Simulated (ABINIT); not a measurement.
# A GW chain in ABINIT: NaCoO2 (R-3m), part 3 of 3

Wanted: ground state, empty states, screening and self-energy for NaCoO2 (R-3m).

ABINIT 10.8.3; PBEsol and many-body steps on it, plane waves. Known limits of the many-body steps: not at the basis limit; no spin polarisation; d states lean on the start; coarse k mesh.

So far. Step 4 (Empty states on the mesh, 4×4×4 mesh, 85 bands): On this mesh the gap is 0.786 eV. Step 5 (Screening, 4×4×4 mesh, 79 bands, screening to 176.9 eV): Local fields lower ε∞ by 10 %.

## 6. Self-energy, 4×4×4 mesh, 79 bands, screening to 176.9 eV

The self-energy is evaluated for the states that the input lists, and the levels follow from it, in one-shot runs by the linearised quasiparticle equation.

This step: G0W0 on PBEsol, plane waves, norm-conserving pseudopotentials.

Input file run.abi:

```
acell 3*1.0 Angstrom
rprim 
  1.440684582185 0.831779631315 5.146655142004
  -1.440684582185 0.831779631315 5.146655142004
  0.000000000000 -1.663559262711 5.146655141991
ntypat 3
znucl 11 27 8
natom 4
typat 1 2 3 3
xred 
  0.000000000000 0.000000000000 0.000000000000
  0.500000000000 0.500000000000 0.500000000000
  0.230592940000 0.230592940000 0.230592940000
  0.769407060000 0.769407060000 0.769407060000
pp_dirpath "pseudos"
pseudos "Na.upf, Co.upf, O.upf"
ecut 42
ngkpt 4 4 4
nshiftk 1
shiftk 0 0 0
kptopt 1
chksymbreak 0
istwfk *1
occopt 1
irdwfk 1
optdriver 4
nband 79
gwcalctyp 0
ecutsigx 42
symsigma 1
nkptgw 2
kptgw 
  0.5000000000 0.2500000000 0.2500000000
  0.0000000000 0.0000000000 0.0000000000
bdgw 
  18 21
  17 21
ecuteps 6.5
irdscr 1
ppmodel 1
indata_prefix "in"
outdata_prefix "out"
tmpdata_prefix "tmp"
```

The run is started by

```bash
$ OMP_NUM_THREADS=1 mpirun -n 4 abinit run.abi > log
```

Numbers of over 12 decimals in the logs are rounded to 6 here.

Output:

```text
.Version 10.8.3 of ABINIT. v10.8.2 released Aug 2026.

 Symmetries : space group R-3 m (#166); Bravais hR (rhombohedral)
[... echo of the input left out ...]
== DATASET  1 ==================================================================
-   mpi_nproc: 4, omp_nthreads: 1 (-1 if OMP is not activated)

--- !DatasetInfo
iteration_state: {dtset: 1, }
dimensions: {natom: 4, nkpt: 13, mband: 79, nsppol: 1, nspinor: 1, nspden: 1, mpw: 3268, }
cutoff_energies: {ecut:  42.0, pawecutdg:  -1.0, }
electrons: {nelect:   3.80000000E+01, charge:   0.00000000E+00, occopt:   1.00000000E+00, tsmear:   1.00000000E-02, }

 SIGMA: Calculation of the GW corrections

 Based on a program developped by R.W. Godby, V. Olevano, G. Onida, and L. Reining.
 Incorporated in ABINIT by V. Olevano, G.-M. Rignanese, and M. Torrent.
.Using double precision arithmetic ; gwpc =  8

[... cell and pseudopotentials left out ...]
--------------------------------------------------------------------------------

 ==== K-mesh for the wavefunctions ====
 Number of points in the irreducible wedge :    13
[... list of points left out ...]
 Together with 12 symmetry operations and time-reversal symmetry
 yields    64 points in the full Brillouin Zone.

 ==== Q-mesh for screening function ====
 Number of points in the irreducible wedge :    13
[... list of points left out ...]
 Together with 12 symmetry operations and time-reversal symmetry
 yields    64 points in the full Brillouin Zone.

 vcoul_init : cutoff-mode = AUXILIARY_FUNCTION
 q-points for optical limit:   1
     1)      0.000010    0.000020    0.000030
 setmesh: FFT mesh size selected  =    60x   60x   60
          total number of points  =       216000

 Number of electrons calculated from density =   38.0000; Expected =   38.0000
 average of density, n =  0.152172
 r_s =    1.1620
 omega_plasma =   37.6290 [eV]

 === KS Band Gaps ===
  >>>> For spin  1
   Minimum direct gap =   0.7864 [eV], located at k-point      :   0.5000  0.2500  0.2500
   Fundamental gap    =   0.7864 [eV], Top of valence bands at :   0.5000  0.2500  0.2500
                                       Bottom of conduction at :   0.5000  0.2500  0.2500
 SIGMA fundamental parameters:
 PLASMON POLE MODEL  1
 number of plane-waves for SigmaX                 3179
 number of plane-waves for SigmaC and W            197
 number of plane-waves for wavefunctions          3179
 number of bands                                    79
 number of independent spin polarizations            1
 number of spinorial components                      1
 number of k-points in IBZ                          13
 number of q-points in IBZ                          13
 number of symmetry operations                      12
 number of k-points in BZ                           64
 number of q-points in BZ                           64
 number of frequencies for dSigma/dE                 9
 frequency step for dSigma/dE [eV]                0.25
 number of omega for Sigma on real axis              0
 max omega for Sigma on real axis  [eV]           0.00
 zcut for avoiding poles [eV]                     0.10

 EPSILON^-1 parameters (SCR file):
 dimension of the eps^-1 matrix on file            197
 dimension of the eps^-1 matrix used               197
 number of plane-waves for wavefunctions          3179
 number of bands                                    79
 number of q-points in IBZ                          13
 number of frequencies                               2
 number of real frequencies                          1
 number of imag frequencies                          1

 matrix elements of self-energy operator (all in [eV])

 Perturbative Calculation

--- !SelfEnergy_ee
iteration_state: {dtset: 1, }
kpoint     : [   0.500,    0.250,    0.250, ]
spin       : 1
KS_gap     :    0.786
QP_gap     :    1.691
Delta_QP_KS:    0.904
data: !SigmaeeData |
     Band     E0 <VxcDFT>   SigX SigC(E0)      Z dSigC/dE  Sig(E)    E-E0       E
       18   6.300 -28.470 -36.162   8.332   0.720  -0.389 -28.009   0.461   6.762
       19   6.741 -28.432 -35.734   7.926   0.725  -0.378 -27.979   0.453   7.194
       20   7.528 -26.524 -20.410  -4.283   0.741  -0.350 -25.167   1.357   8.885
       21   8.401 -27.248 -20.860  -4.404   0.732  -0.367 -25.796   1.451   9.852

--- !SelfEnergy_ee
iteration_state: {dtset: 1, }
kpoint     : [   0.000,    0.000,    0.000, ]
spin       : 1
KS_gap     :    2.045
QP_gap     :    3.070
Delta_QP_KS:    1.026
data: !SigmaeeData |
     Band     E0 <VxcDFT>   SigX SigC(E0)      Z dSigC/dE  Sig(E)    E-E0       E
       17   5.588 -28.629 -36.042   8.162   0.717  -0.395 -28.092   0.537   6.124
       18   5.588 -28.629 -36.042   8.162   0.717  -0.395 -28.092   0.537   6.124
       19   6.561 -27.831 -35.332   8.054   0.725  -0.379 -27.430   0.401   6.962
       20   8.605 -27.282 -21.540  -3.793   0.732  -0.365 -25.855   1.427  10.032
       21   8.605 -27.282 -21.540  -3.793   0.732  -0.365 -25.855   1.427  10.032

== END DATASET(S) ==============================================================
================================================================================

 -outvars: echo values of variables after computation  --------
           etotal      0.0000000000E+00
            nband          79
             nkpt          13
          spgroup         166
 [... the other variables as echoed above ...]

 Calculation completed.
```

Elapsed: 10 s, on 4 MPI ranks of AMD EPYC 9R45, shared host; peak memory 2.1 GiB.

Numbers from this step:

- G0W0 gap on the points computed: 1.691 eV
- starting gap on the mesh: 0.7864 eV
- k of the valence top: 0.5, 0.25, 0.25
- k of the conduction bottom: 0.5, 0.25, 0.25
- Z at the valence top: 0.725
- Z at the conduction bottom: 0.741
- least direct G0W0 gap on the computed points: 1.691 eV

The gap on the mesh goes from 0.79 eV to 1.69 eV, a correction of +0.90 eV.

Limits: finite bands, cutoff and mesh; no spin polarisation; d states lean on the start; coarse k mesh. v1 is the top filled band, c1 the lowest empty one. The levels before and after the correction (eV, zero at the valence-band top of each column):

```tsv
	conduction bottom	valence top
Kohn-Sham	0.79	0.00
G0W0	1.69	0.00
```

```tsv
	level	energy (eV)
Kohn-Sham	(0.5 0.25 0.25) v2	-0.441
Kohn-Sham	(0.5 0.25 0.25) v1	0.000
Kohn-Sham	(0.5 0.25 0.25) c1	0.786
Kohn-Sham	(0.5 0.25 0.25) c2	1.659
G0W0	(0.5 0.25 0.25) v2	-0.432
G0W0	(0.5 0.25 0.25) v1	0.000
G0W0	(0.5 0.25 0.25) c1	1.691
G0W0	(0.5 0.25 0.25) c2	2.658
```

## 7. Where the time went

Times are wall times on 4 MPI ranks of AMD EPYC 9R45, shared host, good to a factor of about two.

```tsv
step	time	share	memory (GiB)
ground state	65 s	35 %	0.56
bands along the symmetry lines	21 s	11 %	0.43
empty states on the mesh	22 s	12 %	0.42
screening	66 s	36 %	3.0
self-energy	10 s	5 %	2.1
```

## 8. Results

| Quantity | Value |
| --- | --- |
| PBEsol gap | 0.77 eV, indirect (only 19 meV under the direct gap) |
| G0W0 gap on the mesh | 1.69 eV |
| GW settings | 4×4×4 mesh, 79 bands, screening to 176.9 eV, Godby-Needs plasmon pole |
| known limits | not at the basis limit; no spin polarisation; d states lean on the start; coarse k mesh |

What this shows: G0W0 moves the gap on the mesh from 0.79 eV to 1.69 eV (+0.90 eV), with Z of 0.72 and 0.74 at the edges. Local fields lower the RPA ε∞ on this mesh from 11.23 to 10.11. Only 2 of the mesh's irreducible points were corrected, so a valley elsewhere could overtake. Bands and cutoff are finite, so the gap is not at the basis limit. The miss can reach some tenths of an eV and take either sign; the mesh is an error of its own. In the G0W0 run levels were corrected at 2 k points alone, so a gap called «on the mesh» is the least over those, and an edge elsewhere would be missed. The 4×4×4 mesh is coarse for this cell, which bears on the long-range parts of exchange and screening. The runs have no spin polarisation. For a closed low-spin shell that is the natural state; where a d or f shell is open it is a constraint, and the gap is then not the crystal's own. With d states at the gap, one-shot GW leans hard on its start.

[Paths, hosts, dates, memory and timing lines, banners, echoed tables and standing remarks are left out of the program output.]

[Logs are printed without paths, hosts, clocks, repeated set-up lines and the standing remarks that a program may print on its own settings, such as how far it seeks lower states.]

[Runs of the session that timed out or met a known fault of the program may be left out.]

[Hosts, paths, dates, database ids (printed as entryN), source tags and the programs' standing remarks are cut or masked in the printed files.]

[G0W0 gaps are taken among the corrected bands and points alone; a level outside them can change the order at an edge.]

[Where the unnamed code stands beside ABINIT at settings called matched, ABINIT's density can come from a denser mesh and the files from another edition; pairs whose starting gaps differed by over 0.03 eV were left out, so agreement reads better than it is.]
